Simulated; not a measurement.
# How NbC (Niobocarbide, Fm-3m) expands on warming, part 2 of 2

Wanted: α(T), C_P(T) and B(T) of NbC (Niobocarbide) in the quasi-harmonic approximation.

DFT PBEsol, scalar-relativistic, plane waves, PAW; PAW set soft_1.

So far. Step 2 (Probe on a coarse mesh): The start is under -4.0 GPa at this level and looks like a metal on this mesh. Step 4 (Tight relaxation): The residual pressure is 0.0072 GPa, small enough for phonons. The relaxed cell has a = 4.450 Å (conventional setting).

## (5) Phonons on strained cells

Thermal expansion follows from how the free energy of the vibrations (and of the electrons in a metal) changes with strain, so the program makes strained cells, their phonons and a fit in one run.

The input, input.yaml:

```yaml
crystal:
  lattice:
    - [0.0, 2.2248820324, 2.2248820324]
    - [2.2248820324, 0.0, 2.2248820324]
    - [2.2248820324, 2.2248820324, 0.0]
  atoms:
    - { symbol: Nb, position: [0.0, 0.0, 0.0] }
    - { symbol: C, position: [0.5, 0.5, 0.5] }
kpoints:
  mp_grid: { grid: [16, 16, 16] }
hamiltonian:
  xc: pbesol
  pseudopotentials: { kind: paw, paw: { folder: soft_1 }, xc_functional: pbe }
scf:
  occupations: { method: methfessel_paxton, width: 0.2 }
  lower_state_search: "off"
output:
  eigenvalues: true
phonons:
  method: dfpt
  qmesh: [4, 4, 4]
  temperatures: { t_max: 1200.0, t_step: 50 }
  thermal_expansion: {}
```

Run with:

```bash
dft run input.yaml --threads 8 --pin off --max-ram 16384MiB --backend cpu --events-out ev --progress --plain --runs-dir out
```

Numbers of over 12 decimals in the logs are rounded to 6 here.

Output:

```text
[...]
Crystal: 2 atoms, lattice volume = 22.027 Å³
Basis set: ecut = 487.2 eV, 537 PW (Γ), exchange–correlation on 48×48×48 points (8 copies of the dense FFT grid, shifted against one another)
Bands: 13, of which v1, the nominal top of the filled ones, is band 9 counted from 1 (8 counted from 0)
Symmetry: 48 space group operations
[...]
k-points: 145 of 4096
[...]
SCF iter   1: F=—  HF=-4745.564690 eV  |F-HF|=—  |Δ(HF+E_count)|=         —  Δρ=1.61e-1  dr2=8.32e0  ethr=3.10e-3  ⟨swp⟩=5.0  Hψ=9014  notcnv=0
[...]
SCF iter   9: F=-4743.418199 eV  HF=-4743.418199 eV  |F-HF|=1.82e-12  |Δ(HF+E_count)|=  4.18e-11  S|Δr|=    0.00e0  Δρ=7.62e-8  dr2=6.82e-13  ethr=1.00e-12  ⟨swp⟩=9.4  Hψ=11380  notcnv=0
SCF 1 converged in 9 iterations: F = -4743.418199 eV  dr2 = 6.82e-13
[...]
relax step   1: F+E_penalty+E_count = -4743.41819946 eV  Δ(F+E_penalty+E_count) = +0.000e0 eV  max|allowed force component| = 3.188e-30 eV/Å  Δτ_max = 0.0000 Å  (9 SCF iters, accepted)
SCF converged after 9 iterations
[...]
Free energy (F): -4743.418199 eV
[...]
Internal energy: -4743.418065 eV  (E = F + TS)
E sigma→0 (E₀):  -4743.418166 eV
Entropy (-TS):   -0.000134 eV (-0.067 meV/atom)
Fermi energy:    18.956814 eV
[...]
--- Stress (GPa, compression-positive) ---
       -0.008009      -0.000000       0.000000
       -0.000000      -0.008009      -0.000000
        0.000000       0.000000      -0.008009
  P = ⅓ Tr σ = -0.0080 GPa (-0.080 kbar)
--- Band table (eV; the first three rows and the last of 145) ---
  k-point 0: bands = [... 5 lower, 17.6165, 17.6165, 17.6165, 18.7617, 18.7617, 18.7617, 19.3332, 19.3332, ... 4 higher]
  k-point 1: bands = [... 5 lower, 17.1550, 17.4554, 17.4554, 18.1582, 18.1582, 19.0270, 20.2983, 20.2983, ... 4 higher]
  k-point 2: bands = [... 5 lower, 16.2644, 16.6670, 16.6670, 18.2257, 18.2257, 19.4049, 21.6097, 21.6097, ... 4 higher]
  k-point 144: bands = [... 5 lower, 14.2763, 14.5435, 14.5435, 20.5402, 20.5402, 22.3040, 24.2756, 24.5432, ... 4 higher]
── thermal expansion: 3 new cells, 3 in all ──
thermal expansion: relaxation of cell 2
thermal expansion: relaxation of cell 3
── thermal expansion: 2 new cells, 5 in all ──
thermal expansion: relaxation of cell 4
thermal expansion: electrons of cell 4
thermal expansion: phonons of cell 4
thermal expansion: relaxation of cell 5
thermal expansion: electrons of cell 1
thermal expansion: electrons of cell 2
thermal expansion: electrons of cell 3
thermal expansion: electrons of cell 5
thermal expansion: phonons of cell 5
── thermal expansion: 5 new cells, 10 in all ──
thermal expansion: relaxation of cell 6
thermal expansion: relaxation of cell 7
thermal expansion: relaxation of cell 8
thermal expansion: relaxation of cell 9
thermal expansion: relaxation of cell 10
thermal expansion: electrons of cell 6
thermal expansion: electrons of cell 7
thermal expansion: electrons of cell 8
thermal expansion: electrons of cell 9
thermal expansion: electrons of cell 10
thermal expansion: phonons of cell 6
thermal expansion: phonons of cell 7
--- Relaxed structure (1 steps of the walk, 1 accepted, 0 SCFs on fresh bases) ---
  F+E_penalty+E_count = -4743.41819946 eV   max|allowed force component| = 3.188e-30 eV/Å
  atoms:
    - { symbol: Nb, position: [0.0, 0.0, 0.0] }
    - { symbol: C, position: [0.5, 0.5, 0.5] }
--- Thermal expansion: 10 cells in 3 rounds, 0 GPa ---
  no lower state was looked for at cell 4: scf.lower_state_search: off
  without vibrations: a 3.14643, b 3.14643, c 3.14643 Å, V 22.0262 Å³, B 320.31 GPa
  at 0 K: a 3.15233, b 3.15233, c 3.15233 Å, V 22.1504 Å³, B 314.37 GPa
  zero-point expansion: a +0.188, b +0.188, c +0.188, V +0.564 %
      T/K        a/Å        b/Å        c/Å       V/Å³ | expansion of a, b, c, V (1e-6/K)   | that of V in the mean from 25 °C | C_P, C_V (J/mol K of the cell) | B_T, B_S (GPa)
     0.00    3.15233    3.15233    3.15233    22.1504 |    0.00    0.00    0.00    0.00 |   10.13 |     0.000     0.000 |   314.37   314.37
   150.00    3.15315    3.15315    3.15315    22.1677 |    3.82    3.82    3.82   11.47 |   15.14 |    22.602    22.520 |   312.04   313.18
   298.15    3.15551    3.15551    3.15551    22.2175 |    6.01    6.01    6.01   18.03 |       - |    37.755    37.358 |   306.82   310.09
   400.00    3.15758    3.15758    3.15758    22.2612 |    6.80    6.80    6.80   20.40 |   19.32 |    43.020    42.345 |   302.66   307.48
   550.00    3.16099    3.16099    3.16099    22.3333 |    7.51    7.51    7.51   22.54 |   20.70 |    47.256    46.143 |   296.10   303.24
   700.00    3.16468    3.16468    3.16468    22.4116 |    8.02    8.02    8.02   24.05 |   21.74 |    49.704    48.124 |   289.16   298.66
   850.00    3.16859    3.16859    3.16859    22.4948 |    8.45    8.45    8.45   25.34 |   22.62 |    51.419    49.334 |   281.88   293.80
  1000.00    3.17270    3.17270    3.17270    22.5826 |    8.86    8.86    8.86   26.59 |   23.41 |    52.810    50.174 |   274.27   288.68
  1150.00    3.17703    3.17703    3.17703    22.6750 |    9.29    9.29    9.29   27.86 |   24.17 |    54.065    50.818 |   266.30   283.31
  1200.00    3.17851    3.17851    3.17851    22.7068 |    9.44    9.44    9.44   28.31 |   24.42 |    54.470    51.005 |   263.56   281.46
  the static fit leaves 0.001 meV an atom of the energies and, of the stresses, 0.000 GPa of each cell's largest along a strain (root mean squares over the cells), whose Pulay part it has at -0.008 GPa
  vibrations' free energy: its fit passes through its cells
  the electrons' free energy at temperature is in it; its fit leaves 0.0001 meV an atom at the most
  free energies summed between the sampled wave vectors
  estimated error of the fitted expansion in any direction: up to 0.017e-6/K, at 1200 K, with few degrees of freedom (an estimate, not a bound: it was exceeded on models of known expansion)
  by sums over the sampled wave vectors an expansion of the volume parts by up to 1.10e-6/K
  by a static energy of one degree less an expansion of the volume parts by up to 0.02e-6/K
```

The job ended after 14 min (8 threads of Arm Neoverse V1, shared host; peak memory 3.7 GiB).

Numbers from this step:

```
pressure                                         : -0.008009 GPa
volume expansion coefficient at 298 K            : 18.03 1e-6/K
C_P at 298 K                                     : 18.88 J/mol-atom/K
entropy at 298 K                                 : 17.96 J/mol-atom/K
isothermal bulk modulus at 298 K                 : 306.8 GPa
Grüneisen parameter at 298 K                     : 1.981
volume at 298 K                                  : 11.11 Å³/atom
principal linear expansion coefficients at 298 K : 6.009, 6.009, 6.009 1e-6/K
```

Strained cells of the study; zero-point energy where phonons were solved; the pressures are stresses at a fixed cutoff and can carry an offset from the finite basis. Expansion cells, by row:

```csv
cell,|a| (Å),|b| (Å),|c| (Å),V (Å³/atom),E - E_lowest (meV/atom),"pressure, compression positive (GPa)",gap (eV),zero-point energy (meV/atom)
1,3.146,3.146,3.146,11.01,0,-0.017,-,-
2,3.172,3.172,3.172,11.28,6.195,-7.297,-,-
3,3.121,3.121,3.121,10.75,6.389,8.033,-,-
4,3.147,3.147,3.147,11.02,0,-0.076,-,71.95
5,3.162,3.162,3.162,11.18,2.506,-4.716,-,70.11
6,3.175,3.175,3.175,11.31,7.683,-8.086,-,68.69
7,3.189,3.189,3.189,11.46,17.03,-11.76,-,67.06
8,3.115,3.115,3.115,10.69,9.935,10.12,-,-
9,3.131,3.131,3.131,10.85,2.422,4.865,-,-
10,3.21,3.21,3.21,11.69,37.62,-16.88,-,-
```

Quasi-harmonic; a, b, c are the run's own cell vectors. Expansion, by row:

```csv
T (K),a (Å),b (Å),c (Å),alpha (deg),beta (deg),gamma (deg),cell volume (Å³/cell),alpha_a (1e-6/K),alpha_b (1e-6/K),alpha_c (1e-6/K),alpha_V (1e-6/K),C_P (J/mol-atom/K),C_V (J/mol-atom/K),S (J/mol-atom/K),B_T (GPa),B_S (GPa),Grueneisen,extrapolation,fit error (1e-6/K)
0,3.152,3.152,3.152,60,60,60,22.15,0,0,0,0,0,0,0,314.4,314.4,-,0,0
50,3.152,3.152,3.152,60,60,60,22.15,0.77,0.77,0.77,2.3,2.076,2.075,0.607,314.2,314.3,2.328,0,0
100,3.153,3.153,3.153,60,60,60,22.16,2.63,2.63,2.63,7.89,7.471,7.458,3.804,313.4,313.9,2.212,0,0
150,3.153,3.153,3.153,60,60,60,22.17,3.82,3.82,3.82,11.47,11.3,11.26,7.587,312,313.2,2.122,0,0
200,3.154,3.154,3.154,60,60,60,22.18,4.75,4.75,4.75,14.24,14.47,14.39,11.29,310.4,312.3,2.052,0,0
250,3.155,3.155,3.155,60,60,60,22.2,5.47,5.47,5.47,16.41,17.01,16.87,14.8,308.7,311.2,2.007,0,0
298.1,3.156,3.156,3.156,60,60,60,22.22,6.01,6.01,6.01,18.03,18.88,18.68,17.96,306.8,310.1,1.981,0,0
300,3.156,3.156,3.156,60,60,60,22.22,6.03,6.03,6.03,18.08,18.94,18.74,18.08,306.8,310,1.98,0,0
350,3.157,3.157,3.157,60,60,60,22.24,6.46,6.46,6.46,19.37,20.4,20.13,21.11,304.7,308.8,1.964,0,0.01
400,3.158,3.158,3.158,60,60,60,22.26,6.8,6.8,6.8,20.4,21.51,21.17,23.91,302.7,307.5,1.954,0,0.01
450,3.159,3.159,3.159,60,60,60,22.28,7.08,7.08,7.08,21.23,22.38,21.97,26.5,300.5,306.1,1.949,0,0.01
500,3.16,3.16,3.16,60,60,60,22.31,7.31,7.31,7.31,21.93,23.07,22.58,28.89,298.3,304.7,1.946,0,0.01
550,3.161,3.161,3.161,60,60,60,22.33,7.51,7.51,7.51,22.54,23.63,23.07,31.12,296.1,303.2,1.945,0,0.01
600,3.162,3.162,3.162,60,60,60,22.36,7.7,7.7,7.7,23.09,24.1,23.47,33.2,293.8,301.8,1.946,0,0.01
650,3.163,3.163,3.163,60,60,60,22.38,7.86,7.86,7.86,23.58,24.5,23.79,35.14,291.5,300.2,1.948,0,0.01
700,3.165,3.165,3.165,60,60,60,22.41,8.02,8.02,8.02,24.05,24.85,24.06,36.97,289.2,298.7,1.95,0,0.01
750,3.166,3.166,3.166,60,60,60,22.44,8.16,8.16,8.16,24.49,25.16,24.29,38.7,286.8,297.1,1.954,0,0.01
800,3.167,3.167,3.167,60,60,60,22.47,8.31,8.31,8.31,24.92,25.45,24.49,40.33,284.4,295.4,1.957,0,0.01
850,3.169,3.169,3.169,60,60,60,22.49,8.45,8.45,8.45,25.34,25.71,24.67,41.88,281.9,293.8,1.962,0,0.01
900,3.17,3.17,3.17,60,60,60,22.52,8.59,8.59,8.59,25.76,25.95,24.82,43.36,279.4,292.1,1.966,0,0.01
950,3.171,3.171,3.171,60,60,60,22.55,8.72,8.72,8.72,26.17,26.18,24.96,44.77,276.8,290.4,1.971,0,0.01
1000,3.173,3.173,3.173,60,60,60,22.58,8.86,8.86,8.86,26.59,26.41,25.09,46.12,274.3,288.7,1.976,0,0.01
1050,3.174,3.174,3.174,60,60,60,22.61,9,9,9,27.01,26.62,25.2,47.41,271.6,286.9,1.982,0,0.01
1100,3.176,3.176,3.176,60,60,60,22.64,9.14,9.14,9.14,27.43,26.83,25.31,48.65,269,285.1,1.988,0,0.01
1150,3.177,3.177,3.177,60,60,60,22.68,9.29,9.29,9.29,27.86,27.03,25.41,49.85,266.3,283.3,1.994,0,0.01
1200,3.179,3.179,3.179,60,60,60,22.71,9.44,9.44,9.44,28.31,27.23,25.5,51,263.6,281.5,2,0,0.02
```

The expansion coefficient by temperature; values in 1e-6/K:

```csv
temperature (K),volume,principal 1
0,0,0
50,2.3,0.77
100,7.89,2.63
150,11.5,3.82
200,14.2,4.75
250,16.4,5.47
298,18.0,6.01
300,18.1,6.03
350,19.4,6.46
400,20.4,6.8
450,21.2,7.08
500,21.9,7.31
550,22.5,7.51
600,23.1,7.7
650,23.6,7.86
700,24.1,8.02
750,24.5,8.16
800,24.9,8.31
850,25.3,8.45
900,25.8,8.59
950,26.2,8.72
1000,26.6,8.86
1050,27.0,9
1100,27.4,9.14
1150,27.9,9.29
1200,28.3,9.44
```

At 298 K the volume expansion is 18.0 × 10⁻⁶/K and B_T is 307 GPa. The program raised the cutoff to 487.2 eV by itself: with no cutoff typed, the study takes about 1.16 times the default for its relaxations and scales it with the volume for the phonons.

## (6) Outcome

```
settings of these figures                        : PBEsol, 487.2 eV, k 16×16×16, q 4×4×4
volume expansion coefficient at 298 K            : 18.03 1e-6/K
C_P at 298 K                                     : 18.88 J/mol-atom/K
entropy at 298 K                                 : 17.96 J/mol-atom/K
isothermal bulk modulus at 298 K                 : 306.8 GPa
Grüneisen parameter at 298 K                     : 1.981
volume at 298 K                                  : 11.11 Å³/atom
principal linear expansion coefficients at 298 K : 6.009, 6.009, 6.009 1e-6/K
```

Near room temperature NbC (Niobocarbide) expands by 18.0 × 10⁻⁶/K in volume by PBEsol, with C_P = 18.9 J/(mol K) per mole of atoms and B_T = 307 GPa. C_P at room temperature is 76 % of the classical 3R an atom, so the stiffest modes are still partly frozen out. In this metal the study includes the electrons' free energy, which adds a term that grows with temperature, so the heat capacities need not level off at 3R. The PAW files were made for PBE and are used here under another functional, for which the program regenerates the frozen cores.

[Logs are printed without paths, hosts, clocks, repeated set-up lines and the standing remarks that a program may print on its own settings, such as how far it seeks lower states.]

[Hosts, paths, dates, database ids (printed as entryN), source tags and the programs' standing remarks are cut or masked in the printed files.]

[A step with changed settings may run another functional than the one named; its input shows which.]
